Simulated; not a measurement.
# Lattice dynamics of P (Cmce, 4 atoms in the cell)

Wanted: phonon frequencies of P (Cmce, 4 atoms in the cell) and what follows from them.

Calculated with an electronic-structure code; DFT PBEsol, scalar-relativistic, plane waves, PAW; PAW set soft_1.

**What experiment says.**

For P, orthorhombic black phosphorus (A17) (bulk, earlier literature), “Surface Structure Determination of Black Phosphorus Using Photoelectron Diffraction” (2015, arxiv:1511.02668) quotes earlier work: lattice constant a (bulk a) 3.313 Å [literature value (Cartz et al.) used as starting model]; lattice constant b (bulk b (stacking direction)) 10.473 Å [literature value (Cartz et al.) used as starting model]; lattice constant c (bulk c) 4.374 Å [literature value (Cartz et al.) used as starting model].

For P, orthorhombic black phosphorus (bulk crystal grown by vapour transport with SnI4/Sn mineralizer), “Revisiting the Growth of Black Phosphorus in Sn-I Assisted Reactions” (2019, pmc:6362402) gives, by Raman spectroscopy, 532 nm laser: Raman mode (A_g^1) about 361 cm⁻¹; Raman mode (A_g^2) about 466 cm⁻¹.

Report form: the programs' logs are mostly left out.

### 1. Set-up

It takes space group Cmce (No. 64, orthorhombic). The conventional cell has a = 3.316 Å, b = 10.484 Å, c = 4.379 Å, α = 90.00°, β = 90.00°, γ = 90.00°. P has 3 P at 2.22 to 2.24 Å nearest.

### 2. Relaxation, k-mesh 10×10×8, smearing width 0.01 eV

The cell and atoms are relaxed, since residual forces and stress would shift the frequencies.

input.yaml

```yaml
crystal:
  lattice:
    - [1.6582, -5.242, 0.0]
    - [1.6582, 5.242, 0.0]
    - [0.0, 0.0, 4.3793]
  atoms:
    - { symbol: P, position: [0.89838, 0.10162, 0.08068] }
    - { symbol: P, position: [0.60162, 0.39838, 0.58068] }
    - { symbol: P, position: [0.10162, 0.89838, 0.91932] }
    - { symbol: P, position: [0.39838, 0.60162, 0.41932] }
kpoints:
  mp_grid: { grid: [10, 10, 8] }
hamiltonian:
  xc: pbesol
  pseudopotentials: { kind: paw, paw: { folder: soft_1 }, xc_functional: pbe }
scf:
  occupations: { method: gaussian, width: 0.01 }
output:
  forces: true
  stress: true
  eigenvalues: true
relax:
  adjacent_minimum: "off"
  f_tol: 0.005
  max_steps: 80
  cell: { stress_tol: 0.05 }
```

On the command line:

```sh
> dft run input.yaml --threads 8 --pin off --max-ram 15360MiB --backend cpu --events-out ev --progress --plain --runs-dir out
```

Run time: 11 s. Hardware: 8 threads of Arm Neoverse V1, shared host; peak memory 0.51 GiB.

Step by step:

| step | energy less that of the first step (eV) | largest force component (eV/Å) | pressure (GPa) | volume (Å³) |
| --- | --- | --- | --- | --- |
| 1 | 0.0000 | 0.0779 | -0.87 | 76.13 |
| 2 | -0.0129 | 0.0831 | 0.45 | 72.35 |
| 3 | -0.0184 | 0.0221 | 0.19 | 72.45 |
| 4 | -0.0193 | 0.1179 | -0.11 | 72.21 |
| 5 | -0.0210 | 0.0128 | 0.03 | 71.82 |
| 6 | -0.0211 | 0.0009 | -0.02 | 71.77 |
| 7* | -0.0209 | 0.0009 | -0.03 | 71.77 |

Relaxation steps marked * repeat the geometry before them on a plane-wave basis chosen anew for their cell, so energy and pressure can jump there.

Forces are held to the 8 operations that the run works with; a distortion that breaks them can't arise in this run.

| conventional cell, symmetrised | before | after | change |
| --- | --- | --- | --- |
| a (Å) | 3.316 | 3.319 | +0.1 % |
| b (Å) | 10.484 | 10.314 | -1.6 % |
| c (Å) | 4.379 | 4.193 | -4.3 % |
| volume (Å³/atom) | 19.03 | 17.94 | -5.7 % |

The atoms that moved most (Å, as changes of fractional coordinates times the final cell):

| atom | dx | dy | dz | length |
| --- | --- | --- | --- | --- |
| P4 | 0.000 | 0.036 | 0.033 | 0.049 |
| P2 | 0.000 | -0.036 | -0.033 | 0.049 |
| P1 | 0.000 | 0.036 | -0.033 | 0.049 |
| P3 | 0.000 | -0.036 | 0.033 | 0.049 |

This step gave:

* pressure: -0.02770 GPa
* volume per atom: 17.94 Å³
* gap on the k-mesh: 0 eV

In this step the volume went from 19.03 to 17.94 Å³/atom.

### 3. Relaxation, k-mesh 16×16×12, smearing width 0.1 eV

The relaxation is repeated from its end, on the mesh and smearing that suit the cell and gap now reached.

input.yaml, the sections that differ from step 2:

```yaml
crystal:
  lattice:
    - [1.6595244937, -5.1570304991, 0.0]
    - [1.6595244937, 5.1570304991, 0.0]
    - [0.0, 0.0, 4.1931067775]
  atoms:
    - { symbol: P, position: [0.8949032458, 0.1050967542, 0.0728291979] }
    - { symbol: P, position: [0.6050967542, 0.3949032458, 0.5728291979] }
    - { symbol: P, position: [0.1050967542, 0.8949032458, 0.9271708021] }
    - { symbol: P, position: [0.3949032458, 0.6050967542, 0.4271708021] }
kpoints:
  mp_grid: { grid: [16, 16, 12] }
scf:
  occupations: { method: gaussian, width: 0.1 }
output:
  forces: true
  stress: true
  eigenvalues: true
  write_density: true
  write_potential: true
  elf: true
  volumetric_format: npy
# hamiltonian, relax: as in step 2
```

Run time: 16 s. Hardware: 8 threads; peak memory 0.8 GiB; 2 min of CPU time.

Step by step:

| step | energy less that of the first step (eV) | largest force component (eV/Å) | pressure (GPa) | volume (Å³) |
| --- | --- | --- | --- | --- |
| 1 | 0.0000 | 0.0045 | -0.05 | 71.77 |
| 2 | -0.0001 | 0.0044 | 0.02 | 71.58 |
| 3* | 0.0000 | 0.0044 | 0.02 | 71.58 |

Relaxation steps marked * repeat the geometry before them on a plane-wave basis chosen anew for their cell, so energy and pressure can jump there.

Forces are held to the 8 operations that the run works with; a distortion that breaks them can't arise in this run.

| conventional cell, symmetrised | before | after | change |
| --- | --- | --- | --- |
| a (Å) | 3.319 | 3.316 | -0.1 % |
| b (Å) | 10.314 | 10.288 | -0.2 % |
| c (Å) | 4.193 | 4.196 | +0.1 % |
| volume (Å³/atom) | 17.94 | 17.90 | -0.3 % |

Final coordinates:

```xyz
4
Lattice="1.6582 -5.1442 0.0000 1.6582 5.1442 0.0000 0.0000 0.0000 4.1961" Properties=species:S:1:pos:R:3 pbc="T T T"
P     1.6582   -4.0604    0.3054
P     1.6582   -1.0839    2.4034
P     1.6582    4.0604    3.8907
P     1.6582    1.0839    1.7927
```

Numbers from this step:

```
pressure        : 0.02004 GPa
volume per atom : 17.90 Å³
```

In this step the volume went from 17.94 to 17.90 Å³/atom.

### 4. Relaxing to small forces for the phonons

Phonons need a cell at rest on their own settings, so the relaxation is repeated with tight tolerances on forces and stress, using the mesh and the filling of the phonon run that follows.

input.yaml

```yaml
crystal:
  lattice:
    - [1.6581618615, -5.1442455529, 0.0]
    - [1.6581618615, 5.1442455529, 0.0]
    - [0.0, 0.0, 4.196063002]
  atoms:
    - { symbol: P, position: [0.8946527198, 0.1053472802, 0.0727768847] }
    - { symbol: P, position: [0.6053472802, 0.3946527198, 0.5727768847] }
    - { symbol: P, position: [0.1053472802, 0.8946527198, 0.9272231153] }
    - { symbol: P, position: [0.3946527198, 0.6053472802, 0.4272231153] }
kpoints:
  mp_grid: { grid: [16, 16, 12] }
hamiltonian:
  xc: pbesol
  pseudopotentials: { kind: paw, paw: { folder: soft_1 }, xc_functional: pbe }
scf:
  occupations: { method: methfessel_paxton, width: 0.2 }
output:
  forces: true
  stress: true
  eigenvalues: true
relax:
  adjacent_minimum: "off"
  f_tol: 0.001
  max_steps: 60
  cell: { stress_tol: 0.01 }
```

It took 25 s on 8 threads; peak memory 0.8 GiB.

The steps of the relaxation:

| step | energy less that of the first step (eV) | largest force component (eV/Å) | pressure (GPa) | volume (Å³) |
| --- | --- | --- | --- | --- |
| 1 | 0.0000 | 0.0066 | 0.03 | 71.58 |
| 2 | 0.0000 | 0.0030 | -0.04 | 71.80 |
| 3 | 0.0000 | 0.0014 | -0.01 | 71.73 |
| 4 | 0.0000 | 0.0015 | 0.00 | 71.76 |
| 5 | 0.0000 | 0.0002 | 0.00 | 71.76 |
| 6* | 0.0000 | 0.0002 | 0.00 | 71.76 |

Relaxation steps marked * repeat the geometry before them on a plane-wave basis chosen anew for their cell, so energy and pressure can jump there.

The run keeps the 8 symmetry operations that it works with, so distortions that break them were not tested.

| conventional cell, symmetrised | before | after | change |
| --- | --- | --- | --- |
| a (Å) | 3.316 | 3.317 | +0.0 % |
| b (Å) | 10.288 | 10.301 | +0.1 % |
| c (Å) | 4.196 | 4.201 | +0.1 % |
| volume (Å³/atom) | 17.90 | 17.94 | +0.2 % |

Final coordinates:

```cif
data_structure
_symmetry_space_group_name_H-M 'P 1'
_symmetry_Int_Tables_number 1
_cell_length_a 5.4109
_cell_length_b 5.4109
_cell_length_c 4.2010
_cell_angle_alpha 90.000
_cell_angle_beta 90.000
_cell_angle_gamma 144.306
_cell_volume 71.76
loop_
_atom_site_label
_atom_site_type_symbol
_atom_site_fract_x
_atom_site_fract_y
_atom_site_fract_z
_atom_site_occupancy
P1 P 0.89484 0.10516 0.07306 1
P2 P 0.60516 0.39484 0.57306 1
P3 P 0.10516 0.89484 0.92694 1
P4 P 0.39484 0.60516 0.42694 1
```

This step gave:

| Quantity | Value |
| --- | --- |
| pressure | -4.63e-4 GPa |
| volume per atom | 17.94 Å³ |

The largest force component left is 0.23 meV/Å and the pressure is 0.000 GPa, within the tolerances set. The cell now holds 17.94 Å³/atom.

### 5. Zone-centre response

The zone centre is the only wavevector solved here; it holds the modes that light can see, as far as symmetry allows. No field response is asked, since the mesh shows no gap.

input.yaml, the sections that differ from step 4:

```yaml
crystal:
  lattice:
    - [1.6582918034, -5.1505244048, 0.0]
    - [1.6582918034, 5.1505244048, 0.0]
    - [0.0, 0.0, 4.2010178903]
  atoms:
    - { symbol: P, position: [0.8948426609, 0.1051573391, 0.0730649313] }
    - { symbol: P, position: [0.6051573391, 0.3948426609, 0.5730649313] }
    - { symbol: P, position: [0.1051573391, 0.8948426609, 0.9269350687] }
    - { symbol: P, position: [0.3948426609, 0.6051573391, 0.4269350687] }
output:
  eigenvalues: true
phonons:
  method: dfpt
# kpoints, hamiltonian, scf: as in step 4
# relax: removed
```

It took 53 s on 8 threads; peak memory 2.8 GiB; 6.5 min of CPU time.

Numbers from this step:

- sum-rule residual before enforcement: 4.66e-6 eV/Å²
- point group: mmm
- highest optical mode at the zone centre (no LO-TO term): 457.4 cm⁻¹
- lowest optical zone-centre mode: 88.15 cm⁻¹

Patterns of degenerate modes are one choice out of their space. Modes at Γ:

| mode | frequency (cm⁻¹) | symmetry |
| --- | --- | --- |
| 1 | 0.0 | acoustic |
| 2 | 0.0 | acoustic |
| 3 | 0.0 | acoustic |
| 4 | 88.2 | B1u |
| 5 | 178.6 | B1g |
| 6 | 214.8 | B3g |
| 7 | 355.5 | Ag |
| 8 | 399.4 | B3g |
| 9 | 413.1 | Au |
| 10 | 418.8 | B2g |
| 11 | 444.6 | Ag |
| 12 | 457.4 | B2u |

Displacements in mode 4 (88.2 cm⁻¹), the largest set to 1:
```
P1   0.00 -1.00  0.00
P2   0.00  1.00  0.00
P3   0.00 -1.00  0.00
P4   0.00  1.00  0.00
```

Displacements in mode 11 (444.6 cm⁻¹), the largest set to 1:
```
P1   0.00 -0.37 -1.00
P2   0.00  0.37 -1.00
P3   0.00  0.37  1.00
P4   0.00 -0.37  1.00
```

Before it was imposed, the acoustic sum rule was missed by 4.7e-6 eV/Å². Small misses are needed for a sound result but don't prove that mesh and cutoff are converged. The lowest optical mode is real, 88.2 cm⁻¹.

### 6. Outcome

| Item | Value |
| --- | --- |
| space group after relaxation (within 0.01 Å) | Cmce |
| volume per atom | 17.9 Å³ |
| electronic character | no gap on this mesh |
| highest optical mode at the zone centre (no LO-TO term) | 457 cm⁻¹ |
| lowest optical zone-centre mode | 88.2 cm⁻¹ |
| imaginary modes at Γ (the only wavevector solved) | none |

**Reading.** The structure is stable against zone-centre distortions, since no mode there is imaginary; other wavevectors were not solved, so zone-boundary instabilities are untested. The optical modes at Γ span 88 to 457 cm⁻¹. No dispersion was computed. With no gap, or one that is small against the smearing, the frequencies hang on the k mesh and the smearing, most of all near Kohn anomalies. The PAW files were made for PBE and serve the other functionals too. These are harmonic frequencies at zero temperature: anharmonic shifts, linewidths and thermal expansion are left out.

Comparison with the measured values:

| quantity | measured | PBEsol, PAW; PAW set soft_1 |
| --- | --- | --- |
| lattice constant a (Å) | 3.313 | 3.317 (+0.1 %) |
| lattice constant b (Å) | 10.473 | 10.301 (-1.6 %) |
| lattice constant c (Å) | 4.374 | 4.201 (-4.0 %) |
| Raman mode, A_g^1 (cm⁻¹) | 361 | 356 (-1.5 %) |
| Raman mode, A_g^2 (cm⁻¹) | 466 | 445 (-4.6 %) |

Measured values from arxiv:1511.02668 (2015) and pmc:6362402 (2019).

**Verdict.** The lattice constant a is off by +0.1 %: good agreement. The lattice constant b is off by -1.6 %: a clear miss. The lattice constant c is off by -4.0 %: a clear miss. The Raman mode is off by -1.5 %: good agreement. The Raman mode is off by -4.6 %: fair agreement. The grades are ours: good and fair within 0.7 and 1.5 % for the lattice constant a, 0.7 and 1.5 % for the lattice constant b, 0.8 and 2 % for the lattice constant c and 3 and 7 % for the Raman mode. 1 further measured lines are left out: they lack a usable label, or no computed mode of their label or degeneracy could be paired (by label, or within 15 % without labels). For lattice constants and Raman mode the calculation has a static lattice, without zero-point motion or thermal expansion.

[Logs are printed without paths, hosts, clocks, repeated set-up lines and the standing remarks that a program may print on its own settings, such as how far it seeks lower states.]

[Hosts, paths, dates, database ids (printed as entryN), source tags and the programs' standing remarks are cut or masked in the printed files.]
